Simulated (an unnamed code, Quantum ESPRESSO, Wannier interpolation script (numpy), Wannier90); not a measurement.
# ZrCl: spin Hall conductivity from Wannier functions, part 2 of 2

Aim: the intrinsic spin Hall conductivity of ZrCl and its change with filling.

Quantum ESPRESSO and Wannier90; PBE, plane waves, spinors with spin–orbit coupling; Wannier interpolation.

So far. Step 2 (The state with spin–orbit coupling): The run, held to time reversal, converged; its Fermi energy lies at 9.72 eV on this program's zero.

### Step 7. Check of the interpolation

Level of this step: PBE plane-wave DFT on spinors with spin-orbit coupling, PseudoDojo norm-conserving fully relativistic potentials; Wannier interpolation (Wannier90).

Before any sum the model is held against the path.

w.win reads:

```
(the same file with)
geninterp = true
```

On the command line:

```
$ OMP_NUM_THREADS=1 postw90.x w > geninterp.out
```

Log:

```text
[excerpt: banners, tables of k-points and intermediate centres left out]
                                    SYSTEM
                                    ------
                              Lattice Vectors (Ang)
                    a_1     3.347211   0.000000   0.000000
                    a_2    -1.673606   2.898770   0.000000
                    a_3     0.000000   0.000000   9.568147
                   Unit Cell Volume:      92.83777  (Ang^3)
                        Reciprocal-Space Vectors (Ang^-1)
                    b_1     1.877140   1.083768  -0.000000
                    b_2     0.000000   2.167535   0.000000
                    b_3     0.000000  -0.000000   0.656677
 *----------------------------------------------------------------------------*
 |   Site       Fractional Coordinate          Cartesian Coordinate (Ang)     |
 +----------------------------------------------------------------------------+
 | zr   1   0.66667   0.33333   0.63113   |    1.67361   0.96626   6.03870    |
 | zr   2   0.33333   0.66667   0.36887   |   -0.00000   1.93251   3.52945    |
 | cl   1   0.66667   0.33333   0.18095   |    1.67361   0.96626   1.73134    |
 | cl   2   0.33333   0.66667   0.81905   |   -0.00000   1.93251   7.83681    |
 *----------------------------------------------------------------------------*
 *-------------------------------- POSTW90 -----------------------------------*
 |  Number of Wannier Functions               :                40             |
 |  Number of electrons per state             :                 1             |
 |  Scissor shift applied to conduction bands :             0.000             |
 |  Number of valence bands                   :       not defined             |
 |  Fermi energy (eV)                         :             0.000             |
[... cut ...]
 *----------------------------------------------------------------------------*
 *----------------------------------------------------------------------------*
 *------------------------Generic Band Interpolation--------------------------*
 |  Compute Properties at given k-points      :                 T             |
 |  Calculate band gradients                  :                 F             |
 |  Write data into a single file             :                 T             |
 *----------------------------------------------------------------------------*
 *---------------------------------- K-MESH ----------------------------------*
 +----------------------------------------------------------------------------+
 |                    Distance to Nearest-Neighbour Shells                    |
 |                    ------------------------------------                    |
 |          Shell             Distance (Ang^-1)          Multiplicity         |
 |          -----             -----------------          ------------         |
 +----------------------------------------------------------------------------+
 | The b-vectors are chosen automatically                                     |
 | The following shells are used:                       1,  3                 |
 +----------------------------------------------------------------------------+
 |                        Shell   # Nearest-Neighbours                        |
 |                        -----   --------------------                        |
 |                          1               2                                 |
 |                          2               6                                 |
 +----------------------------------------------------------------------------+
 | Completeness relation is fully satisfied [Eq. (B1), PRB 56, 12847 (1997)]  |
 +----------------------------------------------------------------------------+
 |                  b_k Vectors (Ang^-1) and Weights (Ang^2)                  |
 |                  ----------------------------------------                  |
 |            No.         b_k(x)      b_k(y)      b_k(z)        w_b           |
 |            ---        --------------------------------     --------        |
 +----------------------------------------------------------------------------+
 |                           b_k Directions (Ang^-1)                          |
 |                           -----------------------                          |
 |            No.           x           y           z                         |
 |            ---        --------------------------------                     |
 +----------------------------------------------------------------------------+
 Reading restart information from file w.chk :
 written on   at 23:01:20 ... done
 *---------------------------------------------------------------------------*
 |                      Generic Band Interpolation routines                  |
 *---------------------------------------------------------------------------*
 |                                All done.                                  |
 *---------------------------------------------------------------------------*
 *===========================================================================*
 *===========================================================================*
 All done: postw90 exiting
```

Wannier model against the run's bands. The electronic bands at the labelled points (eV, zero at the Fermi level; # counts the bands kept):

```csv
point,#15,#16,#17,#18,#19,#20,#21,#22
Γ,-1.38,-1.38,0.61,0.61,0.73,0.73,0.79,0.79
halfway,-1.11,-1.11,-0.36,-0.36,-0.02,-0.02,1.26,1.26
M,-1.31,-1.31,-1.18,-1.18,0.73,0.73,1.57,1.57
halfway,-1.02,-1.02,-0.38,-0.38,1.57,1.58,1.86,1.86
K,-0.07,-0.07,0.08,0.08,1.45,1.45,1.97,1.98
halfway,-1.21,-1.21,-0.84,-0.83,-0.04,-0.04,0.95,0.95
Γ,-1.38,-1.38,0.61,0.61,0.73,0.73,0.79,0.79
halfway,-1.50,-1.50,0.63,0.63,0.73,0.73,0.79,0.79
A,-1.68,-1.68,0.65,0.65,0.73,0.73,0.79,0.79
halfway,-1.18,-1.18,-0.32,-0.32,-0.03,-0.03,1.26,1.26
L,-1.43,-1.43,-1.18,-1.18,0.72,0.72,1.60,1.60
```

The same for DFT:

```csv
point,#15,#16,#17,#18,#19,#20,#21,#22
Γ,-1.38,-1.38,0.61,0.61,0.73,0.73,0.79,0.79
M,-1.31,-1.31,-1.18,-1.18,0.73,0.73,1.57,1.57
K,-0.73,-0.73,-0.69,-0.69,0.90,0.90,0.94,0.94
Γ,-1.38,-1.38,0.61,0.61,0.73,0.73,0.79,0.79
A,-1.68,-1.68,0.65,0.65,0.73,0.73,0.79,0.79
L,-1.43,-1.43,-1.18,-1.18,0.72,0.72,1.60,1.60
```

Read from the output:

```yaml
miss_along_the_path_near_the_fermi_energy_r_m_s: 0.226 eV
miss_along_the_path_near_the_fermi_energy_largest: 1.045 eV
```

### Step 8. Interpolation on dense meshes

Now the model is summed over the zone. Several meshes show the convergence; the finer ones use the symmetry of the state to skip equivalent points.

A script takes Wannier90's subspace and gauge as they are, with no iterations of its own, and reads the exact spin matrices. Pairs of states closer than 0.02 eV are damped in the spin and orbital sums (the key broadening serves the optics alone). Meshes are rounded to multiples of the Wannier mesh, and the results are averaged over the point group, which imposes its zeros and equalities. 

berry.in reads:

```
seed = w
model = wannier90
reduce_mesh = true
fermi_energy = 9.71569
temperature = 300
threads = 4
electrons = 22
meshes = 20 20 15  44 44 33  64 64 48
outer_window = -7.68 21.87
frozen_window = -7.68 11.72
broadening = 0.05
```

On the command line:

```
$ python berry.py berry.in
```

Log:

```text
Wannier interpolation of Berry-phase quantities

 bands 62, functions 40, k-points 48 (4 4 3), neighbours 8
 states in the outer window: 58 to 60; frozen: 26 to 30
 subspace: Omega_I = 49.5628 A^2 [...]; least singular value of the projections 6.72e-02; [...]; share on the trial orbitals 0.9399
 total spread 101.8662 A^2
   n      centre (A)                     spread (A^2)
   1    1.6737    0.9662    5.5262    12.5153
   2    1.6737    0.9662    5.5262    12.5153
   3    1.6736    0.9663    6.1058     1.6050
   4    1.6736    0.9663    6.1058     1.6050
   5    1.6736    0.9475    5.9976     1.6980
   6    1.6736    0.9475    5.9976     1.6980
[...]
sums are averaged over 24 operations of the point group (12 with time reversal)
 Fermi level of the model for 22 electrons at 300 K: 9.6986 eV (-17 meV from the typed one)
 model ready after 5 s

 anomalous Hall conductivity at the Fermi level (S/cm)
   mesh            T = 0: yz          zx          xy    |  T: yz          zx          xy       seconds   points summed
   20   20   15          0.0         0.0         0.0  |         0.0         0.0         0.0       5.7      6000
   44   44   33          0.0         0.0         0.0  |         0.0         0.0         0.0       6.6      7008
   64   64   48          0.0         0.0         0.0  |         0.0         0.0         0.0      18.3     20016
 mesh 20 20 15: spin Hall z:xy x:yz y:zx      36.8      13.4      14.2; orbital    1086.8     462.4    1064.9; Nernst   0.000   0.000   0.000
 mesh 44 44 33: spin Hall z:xy x:yz y:zx      17.1      12.7      12.8; orbital    1189.4     500.8    1125.6; Nernst   0.000   0.000   0.000
 mesh 64 64 48: spin Hall z:xy x:yz y:zx      18.9      12.5      13.2; orbital    1208.2     499.5    1121.4; Nernst   0.000   0.000   0.000
 largest part removed by the averaging on the shifted mesh 20 20 15 (noise of model and mesh): ahc 1, shc 32, ohc 813

 at the Fermi level, T = 300 K: states below 22.002, density of states 2.853 /eV a cell
[...]
plasma energies xx yy zz (eV):    4.011    4.011    0.164
[...]
spin Hall conductivity ((hbar/e) S/cm); rows current, columns field
   x         1.0        0.0        0.0
             0.0       -1.0       12.5
             0.0      -13.2        0.0
   y         0.0       -1.0      -12.5
            -1.0        0.0        0.0
            13.2        0.0        0.0
   z         0.0       18.9        0.0
           -18.9        0.0        0.0
             0.0        0.0        0.0
 orbital (atom-centred) Hall conductivity ((hbar/e) S/cm); rows current, columns field
   x       400.9        0.0        0.0
             0.0     -400.9      499.5
             0.0    -1121.4        0.0
   y         0.0     -400.9     -499.5
          -400.9        0.0        0.0
          1121.4        0.0        0.0
   z         0.0     1208.2        0.0
         -1208.2        0.0        0.0
             0.0        0.0        0.0
[...]
done after 35 s
```

The job ended after 36 s (4 threads; peak memory 0.38 GiB).

The model misses the run's bands near the Fermi energy by more than 50 meV r.m.s. or 400 meV, so its sums are not taken as properties.

Read from the output:

- least singular value of the projections: 0.06724
- miss along the path near the Fermi energy, r.m.s.: 0.226 eV
- miss along the path near the Fermi energy, largest: 1.045 eV

### Step 9. Spin Hall conductivity by postw90

postw90 gives one component by its own formula, as a check of size and sign.

w.win reads:

```
(the same file with)
berry = true
berry_task = shc
shc_method = qiao
berry_kmesh = 20 20 15
shc_alpha = 2
shc_beta = 3
shc_gamma = 1
kubo_adpt_smr = false
kubo_smr_fixed_en_width = 0.1
fermi_energy_min = 8.7157
fermi_energy_max = 10.7157
fermi_energy_step = 0.1
```

On the command line:

```
$ OMP_NUM_THREADS=1 mpirun -n 4 postw90.x w > shc.out
```

Log:

```text
[excerpt: banners, tables of k-points and intermediate centres left out]
                                    SYSTEM
                                    ------
                              Lattice Vectors (Ang)
                    a_1     3.347211   0.000000   0.000000
                    a_2    -1.673606   2.898770   0.000000
                    a_3     0.000000   0.000000   9.568147
                   Unit Cell Volume:      92.83777  (Ang^3)
                        Reciprocal-Space Vectors (Ang^-1)
                    b_1     1.877140   1.083768  -0.000000
                    b_2     0.000000   2.167535   0.000000
                    b_3     0.000000  -0.000000   0.656677
 *----------------------------------------------------------------------------*
 |   Site       Fractional Coordinate          Cartesian Coordinate (Ang)     |
 +----------------------------------------------------------------------------+
 | zr   1   0.66667   0.33333   0.63113   |    1.67361   0.96626   6.03870    |
 | zr   2   0.33333   0.66667   0.36887   |   -0.00000   1.93251   3.52945    |
 | cl   1   0.66667   0.33333   0.18095   |    1.67361   0.96626   1.73134    |
 | cl   2   0.33333   0.66667   0.81905   |   -0.00000   1.93251   7.83681    |
 *----------------------------------------------------------------------------*
 *-------------------------------- POSTW90 -----------------------------------*
 |  Number of Wannier Functions               :                40             |
 |  Number of electrons per state             :                 1             |
 |  Scissor shift applied to conduction bands :             0.000             |
 |  Number of valence bands                   :       not defined             |
 |  Fermi energy     :      21 steps from    8.716 to   10.716 eV             |
[... cut ...]
 | Completeness relation is fully satisfied [Eq. (B1), PRB 56, 12847 (1997)]  |
 +----------------------------------------------------------------------------+
 |                  b_k Vectors (Ang^-1) and Weights (Ang^2)                  |
 |                  ----------------------------------------                  |
 |            No.         b_k(x)      b_k(y)      b_k(z)        w_b           |
 |            ---        --------------------------------     --------        |
 +----------------------------------------------------------------------------+
 |                           b_k Directions (Ang^-1)                          |
 |                           -----------------------                          |
 |            No.           x           y           z                         |
 |            ---        --------------------------------                     |
 +----------------------------------------------------------------------------+
 Reading restart information from file w.chk :
 written on   at 23:01:20 ... done
 Reading overlaps from w.mmn in get_AA_R
 Computed and read Wannier centres different. This can happen for guiding_centres=T
 Reading spin matrices from w.spn in get_SS_R : Created
 Reading spin matrices from w.spn in get_SHC_R : Created
 Reading overlaps from w.mmn in get_SHC_R
 Properties calculated in module  b e r r y
   * Spin Hall Conductivity
     Qiao's SHC (Phys.Rev.B 98.214402)
     Fermi energy scan
 Calculation started
   k-points       wall      diff
 Interpolation grid: 20 20 15
 Using fixed smearing
       fixed smearing width    0.100 eV
 Output data files related to Spin Hall conductivity:
   * w-shc-fermiscan.dat
 All done: postw90 exiting
```

T = 0 K, mesh [20, 20, 15]. Spin Hall conductivity, x:yz against shift of the Fermi energy, zero at the Fermi energy typed for the model:

```csv
shift of the Fermi energy (eV),"spin Hall conductivity, x:yz ((hbar/e) S/cm)"
-1.000,2.1
-0.900,3
-0.800,2.2
-0.700,-0.2
-0.600,-1.3
-0.500,-1.4
-0.400,-0.2
-0.300,3.8
-0.200,3.1
-0.100,3.1
0.000,4
0.100,5.2
0.200,6.2
0.300,6.4
0.400,6.9
0.500,6.9
0.600,7.3
0.700,8.1
0.800,8.7
0.900,8.9
1.000,6.6
```

The scan is centred on the Fermi energy typed for the model. At zero temperature and on this coarse mesh it is a rough check.

### Step 10. Results

| Quantity | Value |
| --- | --- |
| Hall conductivities | none obtained |

No Hall value is taken from this chain: the model missed its limits, as told above.

[Logs and program files are shortened in this print: banners, set-up blocks, solver, clock and traceback lines can be left out without a mark of their own.]

[Logs are printed without paths, hosts, clocks, repeated set-up lines and the standing remarks that a program may print on its own settings, such as how far it seeks lower states.]

[Hosts, paths, dates, database ids (printed as entryN), source tags and the programs' standing remarks are cut or masked in the printed files.]

[Where a cell is said to come from a database of computed structures, the database is the Materials Project.]

[Lattice constants of own cells that a recipe calls measured were typed without a cited source.]

[This study's Quantum ESPRESSO runs used version 7.5.]
